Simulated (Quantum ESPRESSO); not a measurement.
# Grüneisen parameters and expansion of ZrO2 (Fm-3m), part 4 of 8

Wanted: mode Grüneisen parameters of ZrO2 and a free-energy fit over volumes.

Quantum ESPRESSO 7.5; DFT LDA, scalar-relativistic, plane waves, GBRV ultrasoft pseudopotentials.

So far. Step 3 (Finding the static equilibrium): After the last step pw.x solved the final cell once more on a basis chosen for it, which moves the energy without moving the atoms. Step 4 (Self-consistent run): On a basis chosen for the relaxed cell the pressure is 0.034 GPa, small enough for phonons.

The database entry behind the starting cell differs from later determinations by our own check (about 0.5 % short), so it need not match the best structure at ambient conditions.

## (5) Zone-centre response

In a polar crystal the Born charges and ε∞ give the long-range dipole term that a finite supercell misses. They are those of this k-mesh and were not tested on a denser one; where the gap is small they converge slowly, and the LO modes with them.

File ph.in:

```
phonons
&INPUTPH
  prefix = 'x'
  outdir = './tmp'
  fildyn = 'x.dyn'
  tr2_ph = 1.0d-18
  epsil  = .true.
/
0.000000000 0.000000000 0.000000000
```

File scf.in:

```
&CONTROL
  calculation = 'scf'
  prefix      = 'x'
  outdir      = './tmp'
  pseudo_dir  = './pseudo'
  tprnfor     = .true.
  tstress     = .true.
/
&SYSTEM
  ibrav       = 0
  nat         = 3
  ntyp        = 2
  ecutwfc     = 45.0
  ecutrho     = 270.0
  occupations = 'fixed'
  nbnd        = 14
/
&ELECTRONS
  conv_thr         = 1.0d-12
  mixing_beta      = 0.7
  electron_maxstep = 100
/
ATOMIC_SPECIES
 Zr     91.2240  Zr.upf
 O      15.9990  O.upf
CELL_PARAMETERS angstrom
     0.000000000    2.514113156    2.514113156
     2.514113156    0.000000000    2.514113156
     2.514113156    2.514113156    0.000000000
ATOMIC_POSITIONS crystal
 Zr     0.000000000   0.000000000   0.000000000
 O      0.250000000   0.250000000   0.250000000
 O      0.750000000   0.750000000   0.750000000
K_POINTS automatic
 8 8 8 0 0 0
```

On the command line:

```
$ OMP_NUM_THREADS=1 mpirun -n 4 ph.x -nk 4 -in ph.in > ph.out
```

The program printed:

```text
[banner, memory and clock lines left out]
Program PHONON v.7.5

     ./tmp/x.save/

     IMPORTANT: XC functional enforced from input :
     Exchange-correlation= PZ
                           (   1   1   0   0   0   0   0)
     Any further DFT definition will be discarded
     Please, verify this is what you really want

     G-vector sticks info

     Check: negative core charge=   -0.000003

     negative rho (up, down):  6.454E-02 0.000E+00
     Reading collected, re-writing distributed wavefunctions in ./tmp/

     Number and degeneracy of irreps per q-point
       N         xq(1)         xq(2)         xq(3)   N irreps
       1   0.000000000   0.000000000   0.000000000       3
        3   3   3

     Calculation of q =    0.0000000   0.0000000   0.0000000

     phonons

     bravais-lattice index     =            0
     lattice parameter (alat)  =       6.7189  a.u.
     unit-cell volume          =     214.4772 (a.u.)^3
     number of atoms/cell      =            3
     number of atomic types    =            2
     kinetic-energy cut-off    =      45.0000  Ry
     charge density cut-off    =     270.0000  Ry
     convergence threshold     =      1.0E-18
     beta                      =       0.7000
     number of iterations used =            4
     Exchange-correlation= PZ
                           (   1   1   0   0   0   0   0)

     celldm(1)=    6.71891  celldm(2)=    0.00000  celldm(3)=    0.00000
     celldm(4)=    0.00000  celldm(5)=    0.00000  celldm(6)=    0.00000

     crystal axes: (cart. coord. in units of alat)
               a(1) = (  0.0000  0.7071  0.7071 )
               a(2) = (  0.7071  0.0000  0.7071 )
               a(3) = (  0.7071  0.7071  0.0000 )

     reciprocal axes: (cart. coord. in units 2 pi/alat)
               b(1) = ( -0.7071  0.7071  0.7071 )
               b(2) = (  0.7071 -0.7071  0.7071 )
               b(3) = (  0.7071  0.7071 -0.7071 )

     Atoms inside the unit cell:

     Cartesian axes

     site n.  atom      mass           positions (alat units)
        1  Zr     91.2240   tau(    1) = (    0.00000    0.00000    0.00000  )
        2  O      15.9990   tau(    2) = (    0.35355    0.35355    0.35355  )
        3  O      15.9990   tau(    3) = (    1.06066    1.06066    1.06066  )

     Computing dynamical matrix for
                    q = (   0.0000000   0.0000000   0.0000000 )

     49 Sym.Ops. (with q -> -q+G )

     G cutoff =  308.7460  (  16145 G-vectors)     FFT grid: ( 36, 36, 36)
     G cutoff =  205.8307  (   8801 G-vectors)  smooth grid: ( 30, 30, 30)
     number of k points=    29
                       cart. coord. in units 2pi/alat
        k(    1) = (   0.0000000   0.0000000   0.0000000), wk =   0.0039062
        k(    2) = (   0.0883883   0.0883883  -0.0883883), wk =   0.0312500
        k(    3) = (   0.1767767   0.1767767  -0.1767767), wk =   0.0312500
        k(    4) = (   0.2651650   0.2651650  -0.2651650), wk =   0.0312500
        k(    5) = (  -0.3535534  -0.3535534   0.3535534), wk =   0.0156250
        k(    6) = (   0.1767767   0.0000000   0.0000000), wk =   0.0234375
        k(    7) = (   0.2651650   0.0883883  -0.0883883), wk =   0.0937500
        k(    8) = (   0.3535534   0.1767767  -0.1767767), wk =   0.0937500
        k(    9) = (  -0.2651650  -0.4419417   0.4419417), wk =   0.0937500
        k(   10) = (  -0.1767767  -0.3535534   0.3535534), wk =   0.0937500
        k(   11) = (  -0.0883883  -0.2651650   0.2651650), wk =   0.0937500
        k(   12) = (   0.0000000  -0.1767767   0.1767767), wk =   0.0468750
        k(   13) = (   0.3535534   0.0000000   0.0000000), wk =   0.0234375
        k(   14) = (   0.4419417   0.0883883  -0.0883883), wk =   0.0937500
        k(   15) = (  -0.1767767  -0.5303301   0.5303301), wk =   0.0937500
        k(   16) = (  -0.0883883  -0.4419417   0.4419417), wk =   0.0937500
[...]
k(   22) = (   0.3535534   0.1767767   0.0000000), wk =   0.0937500
        k(   23) = (  -0.2651650  -0.4419417   0.6187184), wk =   0.1875000
        k(   24) = (  -0.1767767  -0.3535534   0.5303301), wk =   0.0937500
        k(   25) = (  -0.1767767  -0.5303301   0.7071068), wk =   0.0937500
        k(   26) = (  -0.0883883  -0.4419417   0.6187184), wk =   0.1875000
        k(   27) = (   0.0000000  -0.3535534   0.5303301), wk =   0.0937500
        k(   28) = (  -0.7071068   0.1767767  -0.0000000), wk =   0.0468750
        k(   29) = (  -0.7071068   0.3535534   0.0000000), wk =   0.0234375

     PseudoPot. # 1 for Zr read from file:
     ./pseudo/Zr.upf
     Pseudo is Ultrasoft + core correction, Zval = 12.0
     Using radial grid of  887 points,  6 beta functions with:
                l(1) =   0
                l(2) =   0
                l(3) =   1
                l(4) =   1
                l(5) =   2
                l(6) =   2
     Q(r) pseudized with  6 coefficients,  rinner =    1.200   1.200   1.200
                                                       1.200   1.200

     PseudoPot. # 2 for O  read from file:
     ./pseudo/O.upf
     Pseudo is Ultrasoft + core correction, Zval =  6.0
     Using radial grid of  737 points,  5 beta functions with:
                l(1) =   0
                l(2) =   0
                l(3) =   1
                l(4) =   1
                l(5) =   2
     Q(r) pseudized with  8 coefficients,  rinner =    0.900   0.900   0.900
                                                       0.900   0.900

     Mode symmetry, O_h (m-3m)  point group:

     Electric field:
     Dielectric constant
     Born effective charges as d Force / d E

     Atomic displacements:
     There are    3 irreducible representations

     Representation     1      3 modes -  To be done

     Representation     2      3 modes -  To be done

     Representation     3      3 modes -  To be done

     Alpha used in Ewald sum =   2.6000

     negative rho (up, down):  6.454E-02 0.000E+00

     Electric Fields Calculation

      thresh= 1.000E-02 alpha_mix =  0.700 |ddv_scf|^2 =  4.616E-08

      thresh= 2.149E-05 alpha_mix =  0.700 |ddv_scf|^2 =  1.359E-09

      thresh= 3.687E-06 alpha_mix =  0.700 |ddv_scf|^2 =  6.396E-11

      thresh= 7.997E-07 alpha_mix =  0.700 |ddv_scf|^2 =  1.687E-12

      thresh= 1.299E-07 alpha_mix =  0.700 |ddv_scf|^2 =  3.406E-14

      thresh= 1.845E-08 alpha_mix =  0.700 |ddv_scf|^2 =  6.102E-17

      thresh= 7.811E-10 alpha_mix =  0.700 |ddv_scf|^2 =  2.684E-18

      thresh= 1.638E-10 alpha_mix =  0.700 |ddv_scf|^2 =  1.063E-20

     End of electric fields calculation

          Dielectric constant in cartesian axis

          (       5.803912713      -0.000000000      -0.000000000 )
          (      -0.000000000       5.803912713      -0.000000000 )
          (      -0.000000000      -0.000000000       5.803912713 )

          Effective charges (d Force / dE) in cartesian axis without acoustic sum rule applied (asr)

           atom    1  Zr    Mean Z*:        5.74398
      Ex  (        5.74398        0.00000        0.00000 )
      Ey  (       -0.00000        5.74398        0.00000 )
      Ez  (        0.00000        0.00000        5.74398 )
           atom    2  O     Mean Z*:       -2.87389
      Ex  (       -2.87389       -0.00000        0.00000 )
      Ey  (        0.00000       -2.87389       -0.00000 )
      Ez  (        0.00000        0.00000       -2.87389 )
           atom    3  O     Mean Z*:       -2.87389
      Ex  (       -2.87389       -0.00000        0.00000 )
      Ey  (       -0.00000       -2.87389        0.00000 )
      Ez  (        0.00000        0.00000       -2.87389 )

          Effective charges Sum: Mean:       -0.00380
             -0.00380       -0.00000        0.00000
             -0.00000       -0.00380        0.00000
              0.00000        0.00000       -0.00380

          Effective charges (d Force / dE) in cartesian axis with asr applied:
           atom    1  Zr    Mean Z*:        5.74525
      E*x (        5.74525        0.00000       -0.00000 )
      E*y (       -0.00000        5.74525       -0.00000 )
      E*z (       -0.00000       -0.00000        5.74525 )
           atom    2  O     Mean Z*:       -2.87263
      E*x (       -2.87263       -0.00000        0.00000 )
      E*y (        0.00000       -2.87263       -0.00000 )
      E*z (       -0.00000        0.00000       -2.87263 )
           atom    3  O     Mean Z*:       -2.87263
      E*x (       -2.87263       -0.00000        0.00000 )
      E*y (       -0.00000       -2.87263        0.00000 )
      E*z (        0.00000        0.00000       -2.87263 )

     Representation #   1 modes #   1   2   3

     Self-consistent Calculation

      thresh= 1.000E-02 alpha_mix =  0.700 |ddv_scf|^2 =  1.505E-06

      thresh= 1.227E-04 alpha_mix =  0.700 |ddv_scf|^2 =  4.315E-08

      thresh= 2.077E-05 alpha_mix =  0.700 |ddv_scf|^2 =  1.888E-11

      thresh= 4.345E-07 alpha_mix =  0.700 |ddv_scf|^2 =  1.983E-13

      thresh= 4.453E-08 alpha_mix =  0.700 |ddv_scf|^2 =  3.642E-16

      thresh= 1.908E-09 alpha_mix =  0.700 |ddv_scf|^2 =  8.610E-18

      thresh= 2.934E-10 alpha_mix =  0.700 |ddv_scf|^2 =  9.357E-20

     End of self-consistent calculation

     Convergence has been achieved

     Representation #   2 modes #   4   5   6

     Self-consistent Calculation

      thresh= 1.000E-02 alpha_mix =  0.700 |ddv_scf|^2 =  6.885E-07

[...]
End of self-consistent calculation

     Convergence has been achieved

     Representation #   3 modes #   7   8   9

     Self-consistent Calculation

      thresh= 1.000E-02 alpha_mix =  0.700 |ddv_scf|^2 =  1.562E-06

      thresh= 1.250E-04 alpha_mix =  0.700 |ddv_scf|^2 =  1.029E-07

      thresh= 3.208E-05 alpha_mix =  0.700 |ddv_scf|^2 =  5.584E-10

      thresh= 2.363E-06 alpha_mix =  0.700 |ddv_scf|^2 =  3.386E-12

      thresh= 1.840E-07 alpha_mix =  0.700 |ddv_scf|^2 =  3.427E-14

      thresh= 1.851E-08 alpha_mix =  0.700 |ddv_scf|^2 =  1.951E-16

      thresh= 1.397E-09 alpha_mix =  0.700 |ddv_scf|^2 =  1.691E-18

      thresh= 1.300E-10 alpha_mix =  0.700 |ddv_scf|^2 =  2.831E-20

     End of self-consistent calculation

     Convergence has been achieved

     Number of q in the star =    1
     List of q in the star:
          1   0.000000000   0.000000000   0.000000000

          Dielectric constant in cartesian axis

          (       5.803912713      -0.000000000      -0.000000000 )
          (      -0.000000000       5.803912713      -0.000000000 )
          (      -0.000000000      -0.000000000       5.803912713 )

          Effective charges (d Force / dE) in cartesian axis without acoustic sum rule applied (asr)

           atom    1  Zr    Mean Z*:        5.74398
      Ex  (        5.74398        0.00000        0.00000 )
      Ey  (       -0.00000        5.74398        0.00000 )
      Ez  (        0.00000        0.00000        5.74398 )
           atom    2  O     Mean Z*:       -2.87389
      Ex  (       -2.87389       -0.00000        0.00000 )
      Ey  (        0.00000       -2.87389       -0.00000 )
      Ez  (        0.00000        0.00000       -2.87389 )
           atom    3  O     Mean Z*:       -2.87389
      Ex  (       -2.87389       -0.00000        0.00000 )
      Ey  (       -0.00000       -2.87389        0.00000 )
      Ez  (        0.00000        0.00000       -2.87389 )

          Effective charges Sum: Mean:       -0.00380
             -0.00380       -0.00000        0.00000
             -0.00000       -0.00380        0.00000
              0.00000        0.00000       -0.00380

          Effective charges (d Force / dE) in cartesian axis with asr applied:
           atom    1  Zr    Mean Z*:        5.74525
      E*x (        5.74525        0.00000       -0.00000 )
      E*y (       -0.00000        5.74525       -0.00000 )
      E*z (       -0.00000       -0.00000        5.74525 )
           atom    2  O     Mean Z*:       -2.87263
      E*x (       -2.87263       -0.00000        0.00000 )
      E*y (        0.00000       -2.87263       -0.00000 )
      E*z (       -0.00000        0.00000       -2.87263 )
           atom    3  O     Mean Z*:       -2.87263
      E*x (       -2.87263       -0.00000        0.00000 )
      E*y (       -0.00000       -2.87263        0.00000 )
      E*z (        0.00000        0.00000       -2.87263 )

     Diagonalizing the dynamical matrix

     q = (    0.000000000   0.000000000   0.000000000 )

 **************************************************************************
     freq (    1) =      -0.229608 [THz] =      -7.658883 [cm-1]
     freq (    2) =      -0.229608 [THz] =      -7.658883 [cm-1]
     freq (    3) =      -0.229608 [THz] =      -7.658883 [cm-1]
     freq (    4) =       7.941387 [THz] =     264.896160 [cm-1]
     freq (    5) =       7.941387 [THz] =     264.896160 [cm-1]
     freq (    6) =       7.941387 [THz] =     264.896160 [cm-1]
     freq (    7) =      17.439605 [THz] =     581.722600 [cm-1]
     freq (    8) =      17.439605 [THz] =     581.722600 [cm-1]
     freq (    9) =      17.439605 [THz] =     581.722600 [cm-1]
 **************************************************************************

     Mode symmetry, O_h (m-3m)  point group:

     freq (   1-   3) =         -7.7  [cm-1]   --> T_1u G_15  G_4- I
     freq (   4-   6) =        264.9  [cm-1]   --> T_1u G_15  G_4- I
     freq (   7-   9) =        581.7  [cm-1]   --> T_2g G_25' G_5+ R
```

The job ended after 78 s (4 MPI ranks of Arm Neoverse V2, shared host; 5 min of CPU time).

ε∞:

```
5.80 0.00 0.00
0.00 5.80 0.00
0.00 0.00 5.80
```

Born charge (rows field, columns displacement), before the sum rule (e), principal values of the symmetric part by kind of site:

```
atom  atoms with these values    low  middle   high   mean
 Zr1                        1   5.74    5.74   5.74   5.74
  O2                        2  -2.87   -2.87  -2.87  -2.87
```

In full for O2:

```
-2.87  0.00  0.00
 0.00 -2.87  0.00
 0.00  0.00 -2.87
```

The Born charges sum to zero within 0.0038 e; the rest is removed before use. Acoustic frequencies in this log differ from zero by the error of the sum rule, which ph.x does not impose.

(Part 4 of 8 ends here.)

[Logs are printed without paths, hosts, clocks, repeated set-up lines and the standing remarks that a program may print on its own settings, such as how far it seeks lower states.]

[Hosts, paths, dates, database ids (printed as entryN), source tags and the programs' standing remarks are cut or masked in the printed files.]

[A step with changed settings may run another functional than the one named; its input shows which.]

[Of the runs on displaced cells, only some may be shown.]
